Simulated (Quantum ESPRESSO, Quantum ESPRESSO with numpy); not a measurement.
# Carriers in TlCl

Aim: where do the bands of TlCl have their extrema, how heavy are electrons and holes, and what Seebeck coefficient follows?

Method: DFT LDA, scalar-relativistic, plane waves, PseudoDojo norm-conserving pseudopotentials, in Quantum ESPRESSO 7.5.

Report form: the programs' logs are mostly left out.

### 1. Set-up

Symmetry: Fm-3m, No. 225, cubic system. The conventional cell has a = 6.439 Å, b = 6.439 Å, c = 6.439 Å, α = 90.00°, β = 90.00°, γ = 90.00°. Nearest to Tl lie 6 Cl at 3.22 Å. Nearest to Cl lie 6 Tl at 3.22 Å. Farther neighbours and most contacts between anions are not listed.

### 2. A first look on a coarse mesh

A cheap first run: it tells metal from semiconductor and sets the mesh and the occupations of what follows.

File probe.in:

```
 &control
    calculation='scf',
    prefix='x',
    outdir='./tmp',
    pseudo_dir='./pseudo',
    tprnfor=.true.,
    tstress=.true.,
    verbosity='high',
 /
 &system
    ibrav=0,
    nat=2,
    ntyp=2,
    ecutwfc=62.0,
    occupations='smearing',
    smearing='gaussian',
    degauss=0.01,
 /
 &electrons
    conv_thr=1.0d-07,
    mixing_beta=0.7,
    electron_maxstep=100,
 /
ATOMIC_SPECIES
 Tl    204.3800  Tl.upf
 Cl     35.4500  Cl.upf
CELL_PARAMETERS angstrom
     0.000000000    3.219551000    3.219551000
     3.219551000    0.000000000    3.219551000
     3.219551000    3.219551000    0.000000000
ATOMIC_POSITIONS crystal
 Tl     0.000000000   0.000000000   0.000000000
 Cl     0.500000000   0.500000000   0.500000000
K_POINTS automatic
 6 6 6 0 0 0
```

Started as:

```sh
OMP_NUM_THREADS=1 mpirun -n 4 pw.x -nk 4 -in probe.in > probe.out
```

Wall time 3.4 s (4 MPI ranks of Arm Neoverse V2, shared host); peak memory 0.08 GiB; 13 s of CPU time.

Numbers from this step:

| Property | Result |
| --- | --- |
| free energy | -2099.0119 eV |
| energy per atom | -1049.5059 eV |
| volume per atom | 33.37 Å³ |
| pressure | -2.583 GPa |
| gap on the ground-state mesh | 2.176 eV |

The cell starts stretched (-2.6 GPa), and the mesh shows a gap of 2.18 eV.

### 3. Relaxing the structure

Band edges move by tens of meV for each per cent of volume, so cell and ions are relaxed before anything is read from the bands.

File relax.in:

```
 &control
    calculation='vc-relax',
    prefix='x',
    outdir='./tmp',
    pseudo_dir='./pseudo',
    tprnfor=.true.,
    tstress=.true.,
    forc_conv_thr=2.0d-05,
    etot_conv_thr=1.0d-07,
    nstep=40,
 /
 &system
    ibrav=0,
    nat=2,
    ntyp=2,
    ecutwfc=62.0,
    occupations='fixed',
    nbnd=12,
 /
 &electrons
    conv_thr=1.0d-11,
    mixing_beta=0.7,
    electron_maxstep=100,
 /
 &ions
 /
 &cell
    press_conv_thr=0.1,
 /
ATOMIC_SPECIES
 Tl    204.3800  Tl.upf
 Cl     35.4500  Cl.upf
CELL_PARAMETERS angstrom
     0.000000000    3.219551000    3.219551000
     3.219551000    0.000000000    3.219551000
     3.219551000    3.219551000    0.000000000
ATOMIC_POSITIONS crystal
 Tl     0.000000000   0.000000000   0.000000000
 Cl     0.500000000   0.500000000   0.500000000
K_POINTS automatic
 6 6 6 0 0 0
```

Started as:

```sh
OMP_NUM_THREADS=1 mpirun -n 4 pw.x -nk 4 -in relax.in > relax.out
```

The job ended after 25 s (4 MPI ranks; peak memory 0.08 GiB; 99 s of CPU time).

Step by step:

```tsv
step	energy less that of the first step (eV)	largest force (eV/Å)	volume (Å³)
1	0.0000	0.0000	66.74
2	-0.0135	0.0000	65.87
3	-0.0312	0.0000	64.57
4	-0.0516	0.0000	62.66
5	-0.0661	0.0000	59.86
6	-0.0664	0.0000	59.35
7	-0.0664	0.0000	59.40
8	-0.0664	0.0000	59.40
9	-0.0658	0.0000	59.40
```

```tsv
conventional cell, symmetrised	before	after	change
a (Å)	6.439	6.194	-3.8 %
b (Å)	6.439	6.194	-3.8 %
c (Å)	6.439	6.194	-3.8 %
volume (Å³/atom)	33.37	29.70	-11.0 %
```

Final coordinates:

```cif
data_structure
_symmetry_space_group_name_H-M 'P 1'
_symmetry_Int_Tables_number 1
_cell_length_a 4.3797
_cell_length_b 4.3797
_cell_length_c 4.3797
_cell_angle_alpha 60.000
_cell_angle_beta 60.000
_cell_angle_gamma 60.000
_cell_volume 59.40
loop_
_atom_site_label
_atom_site_type_symbol
_atom_site_fract_x
_atom_site_fract_y
_atom_site_fract_z
_atom_site_occupancy
Tl1 Tl 0.00000 0.00000 0.00000 1
Cl2 Cl 0.50000 0.50000 0.50000 1
```

This step gave:

```yaml
free_energy: -2099.0777 eV
energy_per_atom: -1049.5389 eV
volume_per_atom: 29.70 Å³
pressure: -0.016 GPa
gap_on_the_ground_state_mesh: 1.730 eV
```

The cell shrank by 11.0 % in volume.

### 4. Ground state

The self-consistent density of the unstrained cell, on which its band runs build.

File scf.in:

```
 &control
    calculation='scf',
    prefix='x',
    outdir='./tmp',
    pseudo_dir='./pseudo',
    tprnfor=.true.,
    tstress=.true.,
 /
 &system
    ibrav=0,
    nat=2,
    ntyp=2,
    ecutwfc=62.0,
    occupations='fixed',
    nbnd=12,
 /
 &electrons
    conv_thr=1.0d-12,
    mixing_beta=0.7,
    electron_maxstep=100,
 /
ATOMIC_SPECIES
 Tl    204.3800  Tl.upf
 Cl     35.4500  Cl.upf
CELL_PARAMETERS angstrom
     0.000000000    3.096905610    3.096905610
     3.096905610    0.000000000    3.096905610
     3.096905610    3.096905610    0.000000000
ATOMIC_POSITIONS crystal
 Tl     0.000000000   0.000000000   0.000000000
 Cl     0.500000000   0.500000000   0.500000000
K_POINTS automatic
 6 6 6 0 0 0
```

Started as:

```sh
OMP_NUM_THREADS=1 mpirun -n 4 pw.x -nk 4 -in scf.in > scf.out
```

Elapsed: 4.1 s, on 4 MPI ranks; peak memory 0.08 GiB.

At this level the gap is 1.73 eV on the k-mesh of the self-consistent run, which can miss the band edges.

### 5. Band mesh and path

Transport needs the bands over the whole zone. They are solved at fixed density on 18×18×18 points, with empty bands.

File nscf.in:

```
 &control
  verbosity = 'high'
    calculation='nscf',
    prefix='x',
    outdir='./tmp',
    pseudo_dir='./pseudo',
 /
 &system
  nbnd = 18
    ibrav=0,
    nat=2,
    ntyp=2,
    ecutwfc=62.0,
    occupations='fixed',
 /
 &electrons
  diago_full_acc = .true.
  diago_thr_init = 1.0d-9
    conv_thr=1.0d-12,
    mixing_beta=0.7,
    electron_maxstep=100,
 /
ATOMIC_SPECIES
 Tl    204.3800  Tl.upf
 Cl     35.4500  Cl.upf
CELL_PARAMETERS angstrom
     0.000000000    3.096905610    3.096905610
     3.096905610    0.000000000    3.096905610
     3.096905610    3.096905610    0.000000000
ATOMIC_POSITIONS crystal
 Tl     0.000000000   0.000000000   0.000000000
 Cl     0.500000000   0.500000000   0.500000000
K_POINTS automatic
 18 18 18 0 0 0
```

Started as:

```sh
OMP_NUM_THREADS=1 mpirun -n 4 pw.x -nk 4 -in nscf.in > nscf.out
```

Elapsed: 31 s, on 4 MPI ranks; peak memory 0.08 GiB.

Numbers from this step:

```
gap on the band mesh : 1.730 eV
```

### 6. Bands along a path

The levels are followed along a path through the zone.

A path through the symmetry points, for the eye.

bands.in, as its differences from nscf.in of step 5:

```diff
@@ -2,3 +2,3 @@
   verbosity = 'high'
-    calculation='nscf',
+    calculation='bands',
     prefix='x',
@@ -32,3 +32,12 @@
  Cl     0.500000000   0.500000000   0.500000000
-K_POINTS automatic
- 18 18 18 0 0 0
+K_POINTS crystal
+ 50
+   0.000000000  0.000000000  0.000000000 1
+   0.062500000  0.000000000  0.062500000 1
+   0.125000000  0.000000000  0.125000000 1
+   0.187500000  0.000000000  0.187500000 1
+   0.250000000  0.000000000  0.250000000 1
+   0.312500000  0.000000000  0.312500000 1
+   0.375000000  0.000000000  0.375000000 1
+   0.437500000  0.000000000  0.437500000 1
+      [... 42 more points cut here ...]
```

Started as:

```sh
OMP_NUM_THREADS=1 mpirun -n 4 pw.x -nk 4 -in bands.in > bands.out
```

Elapsed: 9.1 s, on 4 MPI ranks; peak memory 0.08 GiB; 36 s of CPU time.

Electronic bands along the path, in eV, zero at the Fermi or highest occupied level of the dense run; v1 is the highest filled band, c1 the lowest empty one:

```tsv
point	v4	v3	v2	v1	c1	c2	c3	c4
Γ	-4.46	-2.46	-2.46	-2.46	6.98	6.98	6.98	8.42
halfway	-5.08	-2.73	-2.73	-1.39	3.61	6.09	6.09	6.57
X	-4.01	-3.96	-3.04	-3.04	4.86	5.78	6.25	6.25
halfway	-4.38	-3.93	-2.95	-2.53	4.83	5.07	5.98	6.83
U	-4.94	-3.73	-2.72	-1.73	4.01	4.76	5.40	7.80
jump to K	-4.94	-3.73	-2.72	-1.73	4.01	4.76	5.40	7.80
halfway	-5.39	-2.83	-2.19	-0.86	3.21	4.87	5.17	9.19
Γ	-4.46	-2.46	-2.46	-2.46	6.98	6.98	6.98	8.42
halfway	-5.33	-2.33	-2.33	-1.26	3.79	5.31	5.31	8.26
L	-5.89	-2.20	-2.20	0.00	1.73	4.32	4.32	9.17
halfway	-5.51	-2.95	-2.59	-0.81	2.80	4.68	4.77	9.54
W	-4.81	-3.53	-3.53	-1.19	4.03	4.78	4.78	9.55
halfway	-4.52	-3.87	-3.18	-2.04	4.81	5.08	5.10	7.56
X	-4.01	-3.96	-3.04	-3.04	4.86	5.78	6.25	6.25
```

The path shows a direct gap of 1.73 eV (valence top at L, conduction bottom at L).

### 7. Curvature at the band edges

The curvature is taken from levels at small steps around each extremum, in 13 directions and at two step lengths.

bands.in, as its differences from that of step 6:

```diff
@@ -33,11 +33,11 @@
 K_POINTS crystal
- 50
-   0.000000000  0.000000000  0.000000000 1
-   0.062500000  0.000000000  0.062500000 1
-   0.125000000  0.000000000  0.125000000 1
-   0.187500000  0.000000000  0.187500000 1
-   0.250000000  0.000000000  0.250000000 1
-   0.312500000  0.000000000  0.312500000 1
-   0.375000000  0.000000000  0.375000000 1
-   0.437500000  0.000000000  0.437500000 1
-      [... 42 more points cut here ...]
+ 106
+   0.000000000  0.000000000 -0.500000000 1
+   0.000000000  0.019715513 -0.480284487 1
+   0.019715513  0.000000000 -0.480284487 1
+   0.019715513  0.019715513 -0.500000000 1
+   0.013940973  0.013940973 -0.472118053 1
+  -0.013940973  0.013940973 -0.500000000 1
+   0.013940973  0.027881947 -0.486059027 1
+  -0.013940973  0.000000000 -0.486059027 1
+      [... 98 more points cut here ...]
```

It took 18 s on 4 MPI ranks; peak memory 0.08 GiB; 72 s of CPU time.

This step gave:

| Quantity | Value |
| --- | --- |
| gap | 1.730 eV |
| least direct gap at the extrema | 1.730 eV |

Principal masses from central differences at 0.008 and 0.03 1/Å; none where several bands meet, where no mass tensor could be fitted or where the gap at the point is too small for a parabola; 0.04 and 0.08 1/Å away from Γ, extrapolated to zero step, since the plane-wave count jumps with k. Band extrema:

```tsv
band	point	k1	k2	k3	valleys in the zone	degeneracy	E - E_VBM (eV)	direct gap there (eV)	m1 (m_e)	m2 (m_e)	m3 (m_e)	DOS mass of one valley (m_e)	conductivity mass (m_e)	non-parabolicity (1/eV)
conduction	L	0	0	-0.5	4	1	1.73	1.73	0.228	0.334	0.334	0.294	0.289	-
valence	L	0	0	-0.5	4	1	0	1.73	0.302	0.372	0.372	0.347	0.345	-
```

Cartesian directions of the cell. Directional masses, by row:

```tsv
band	point	branch from the edge	offset from the edge (eV)	m along 100 (m_e)	m along 010 (m_e)	m along 001 (m_e)	m along 110 (m_e)	m along 101 (m_e)	m along 011 (m_e)	m along 111 (m_e)
conduction	L	1	0	0.289	0.289	0.289	0.254	0.333	0.333	0.317
valence	L	1	0	0.346	0.346	0.346	0.322	0.372	0.372	0.362
```

Band alignment, in eV, zero at the valence-band maximum:

```tsv
	energy (eV)
conduction L	1.73
valence L	0.00
```

The refined gap is 1.730 eV, within a few meV of the value on the ground-state mesh. Spin–orbit coupling is left out, and with these heavy atoms it can move the edges and change the masses.

### 8. Transport from the interpolated bands

Boltzmann transport with one relaxation time: doping only moves the chemical potential, and τ drops out of the Seebeck and Hall coefficients.

This step: DFT LDA, scalar-relativistic, plane waves, PseudoDojo norm-conserving pseudopotentials (Quantum ESPRESSO with numpy post-processing).

Numbers from this step:

| Quantity | Value |
| --- | --- |
| hole density-of-states mass at 300 K | 0.913 m_e, all valleys |
| electron density-of-states mass at 300 K | 0.754 m_e, all valleys; rough where light |
| gap used | 1.730 eV |

Rigid bands, constant relaxation time; rows that the mesh does not resolve are left out; x, y and z agree. Transport, by row, the first 40 of 48 rows:

```tsv
T (K)	doping (cm^-3, + holes)	mu - E_VBM (eV)	S x (uV/K)	sigma/tau x (1/(Ω m s))	kappa_e/tau x (W/(m K s))	S² sigma/tau x (W/(m K² s))	R_H, B along z (cm³/C)	Lorenz number (1e-8 V²/K²)	conductivity mass (m_e)	minority/majority carriers	mean S with tau ~ 1/DOS (uV/K)
300	-1.00e21	2.135	-26.6	6.89e19	4.99e14	4.88e10	-0.0059	2.41	0.409	3.00e-38	-9.7
300	-3.00e20	1.927	-53.2	2.41e19	1.68e14	6.84e10	-0.0203	2.32	0.35	3.10e-34	-28.9
300	-1.00e20	1.824	-100.4	8.68e18	5.57e13	8.74e10	-0.0612	2.14	0.325	5.00e-32	-66.1
300	-3.00e19	1.761	-178	2.70e18	1.60e13	8.55e10	-0.204	1.97	0.313	1.90e-30	-135.3
300	-1.00e19	1.722	-263.4	9.12e17	5.18e12	6.33e10	-0.613	1.89	0.309	2.60e-29	-216.8
300	-3.00e18	1.687	-363.7	2.75e17	1.53e12	3.64e10	-2.04	1.86	0.307	3.30e-28	-315.4
300	-1.00e18	1.658	-457.4	9.18e16	5.09e11	1.92e10	-6.13	1.85	0.307	3.10e-27	-408.5
300	-1.00e17	1.598	-655.4	9.19e15	5.09e10	3.95e9	-61.3	1.85	0.307	3.10e-25	-606.2
300	1.00e17	0.1393	678.6	7.44e15	4.09e10	3.43e9	62.2	1.83	0.379	3.10e-25	627.5
300	1.00e18	0.0794	480.6	7.44e16	4.10e11	1.72e10	6.22	1.84	0.379	3.10e-27	429.6
300	3.00e18	0.0502	386.7	2.23e17	1.23e12	3.33e10	2.07	1.84	0.379	3.30e-28	336.1
300	1.00e19	0.0163	285.6	7.39e17	4.14e12	6.03e10	0.621	1.87	0.381	2.70e-29	236.3
300	3.00e19	-0.0197	198.2	2.19e18	1.27e13	8.59e10	0.207	1.93	0.387	2.20e-30	151.8
300	1.00e20	-0.0753	116.1	6.97e18	4.38e13	9.41e10	0.0619	2.09	0.404	7.80e-32	75.6
300	3.00e20	-0.1603	64	1.90e19	1.30e14	7.81e10	0.0203	2.28	0.444	9.70e-34	31.8
300	1.00e21	-0.3218	34.1	5.22e19	3.77e14	6.05e10	0.00568	2.41	0.54	5.60e-37	7.3
600	-1.00e21	2.127	-53.2	6.81e19	9.55e14	1.93e11	-0.00589	2.34	0.414	9.10e-20	-21.2
600	-3.00e20	1.914	-101.3	2.35e19	3.02e14	2.42e11	-0.0203	2.14	0.359	1.90e-17	-61
600	-1.00e20	1.8	-170.2	8.33e18	9.87e13	2.41e11	-0.0613	1.98	0.338	5.10e-16	-123.4
600	-3.00e19	1.714	-262.7	2.56e18	2.90e13	1.77e11	-0.204	1.88	0.33	8.90e-15	-212
600	-1.00e19	1.651	-353.8	8.61e17	9.58e12	1.08e11	-0.614	1.85	0.327	9.10e-14	-301.7
600	-3.00e18	1.586	-456.3	2.59e17	2.86e12	5.39e10	-2.05	1.84	0.326	1.10e-12	-403.6
600	-1.00e18	1.529	-550.6	8.64e16	9.53e11	2.62e10	-6.14	1.84	0.326	9.70e-12	-497.8
600	-1.00e17	1.409	-748.8	8.65e15	9.53e10	4.85e9	-61.4	1.84	0.326	9.70e-10	-696
600	1.00e17	0.3365	774.5	6.79e15	7.53e10	4.07e9	62.1	1.85	0.415	9.70e-10	716.1
600	1.00e18	0.2172	576.2	6.78e16	7.53e11	2.25e10	6.21	1.85	0.415	9.70e-12	517.8
600	3.00e18	0.1599	481.8	2.03e17	2.26e12	4.72e10	2.07	1.85	0.416	1.10e-12	423.5
600	1.00e19	0.0959	379.1	6.76e17	7.55e12	9.71e10	0.62	1.86	0.417	9.30e-14	321.1
600	3.00e19	0.0342	287.3	2.01e18	2.27e13	1.66e11	0.207	1.89	0.421	9.40e-15	230
600	1.00e20	-0.0445	193	6.50e18	7.66e13	2.42e11	0.0617	1.97	0.434	6.20e-16	137.5
600	3.00e20	-0.1424	121	1.81e19	2.31e14	2.65e11	0.0202	2.12	0.467	3.10e-17	68.5
600	1.00e21	-0.309	69.8	5.08e19	7.23e14	2.48e11	0.00562	2.37	0.554	3.70e-19	18.7
900	-1.00e21	2.114	-79.2	6.68e19	1.36e15	4.19e11	-0.00587	2.26	0.422	2.00e-13	-34.6
900	-3.00e20	1.891	-141.5	2.27e19	4.18e14	4.55e11	-0.0202	2.05	0.372	1.20e-11	-91.2
900	-1.00e20	1.759	-219.6	7.95e18	1.38e14	3.83e11	-0.0612	1.92	0.354	1.90e-10	-165.7
900	-3.00e19	1.648	-316.7	2.43e18	4.09e13	2.44e11	-0.204	1.87	0.348	2.60e-9	-260.8
900	-1.00e19	1.558	-409.3	8.16e17	1.36e13	1.37e11	-0.613	1.85	0.346	2.50e-8	-352.9
900	-3.00e18	1.462	-512.4	2.45e17	4.07e12	6.44e10	-2.04	1.85	0.345	2.90e-7	-455.7
900	-1.00e18	1.377	-606.8	8.18e16	1.36e12	3.01e10	-6.13	1.84	0.345	2.60e-6	-550.1
900	-1.00e17	1.198	-804.7	8.18e15	1.44e11	5.30e9	-61.3	1.95	0.344	2.60e-4	-748
```

Mean of the diagonal. The Seebeck coefficient by p-type doping:

```tsv
p-type doping (cm^-3)	300 K (μV/K)	600 K (μV/K)	900 K (μV/K)
1.0e17	679	774	835
1.0e18	481	576	638
3.0e18	387	482	543
1.0e19	286	379	440
3.0e19	198	287	347
1.0e20	116	193	249
3.0e20	64	121	170
1.0e21	34.1	69.8	106
```

The density of states by energy, zero at the valence-band maximum; read off at these points:

energy (eV), density of states (states/eV/cell) and a bar:
```
    -1.40       1.15 ####################
    -1.20       1.72 ##############################
    -1.00       1.60 ############################
    -0.80       1.36 ########################
    -0.60       1.18 #####################
    -0.40       0.49 #########
    -0.20       0.20 ####
     0.00       0.01 
     0.20       0.00 
     0.40       0.00 
     0.60       0.00 
     0.80       0.00 
     1.00       0.00 
     1.20       0.00 
     1.40       0.00 
     1.60       0.00 
     1.80       0.08 #
     2.00       0.18 ###
     2.20       0.32 #####
     2.40       0.43 #######
     2.60       0.63 ###########
     2.80       1.01 ##################
     3.00       0.99 #################
     3.16       1.08 ###################
     3.20       1.01 ##################
```

Settings: bands on 18×18×18 points, 1247 star functions (5 a point), sums on 108×108×108; no shift of the gap.

The thermal density-of-states mass of electrons, 0.75 mₑ, agrees with 0.74 mₑ from the curvature and the valley count.

### 9. What came out

```
gap                                                      : 1.730 eV, direct
valence-band maximum                                     : L
conduction-band minimum                                  : L
electron masses (mₑ)                                     : 0.228, 0.334, 0.334
electron valleys                                         : 4
hole masses (mₑ)                                         : 0.302, 0.372, 0.372
hole valleys                                             : 4
Seebeck coefficient at 300 K, n-type 1e19 cm⁻³ (x, y, z) : -263, -263, -263 µV/K
Seebeck coefficient at 300 K, p-type 1e19 cm⁻³ (x, y, z) : 286, 286, 286 µV/K
```

In words: TlCl has a direct gap of 1.73 eV at this level, from L to L, with conductivity masses of 0.29 mₑ (from the curvature) for electrons and 0.34 mₑ for holes. At 1e20 cm⁻³ and 300 K the power factor over τ is about equal for electrons and holes. Between 1e17 and 1e18 cm⁻³ the Seebeck coefficient of holes falls by 198 µV/K, the (k/e) ln 10 = 198 µV/K a decade of a non-degenerate gas. The Lorenz number goes from 1.83 there (1.86 for one parabolic band at constant τ) to 2.41 at 1e21 cm⁻³, near the degenerate limit of 2.44, in 1e-8 V²/K². Semilocal functionals usually give gaps that are too small, and light masses that are too light along with them. Spin–orbit coupling is left out, which can shift and split bands of the heavier elements.

[Launcher and loader lines and one remark on files are left out of these logs.]

[Logs are printed without paths, hosts, clocks, repeated set-up lines and the standing remarks that a program may print on its own settings, such as how far it seeks lower states.]

[Hosts, paths, dates, database ids (printed as entryN), source tags and the programs' standing remarks are cut or masked in the printed files.]
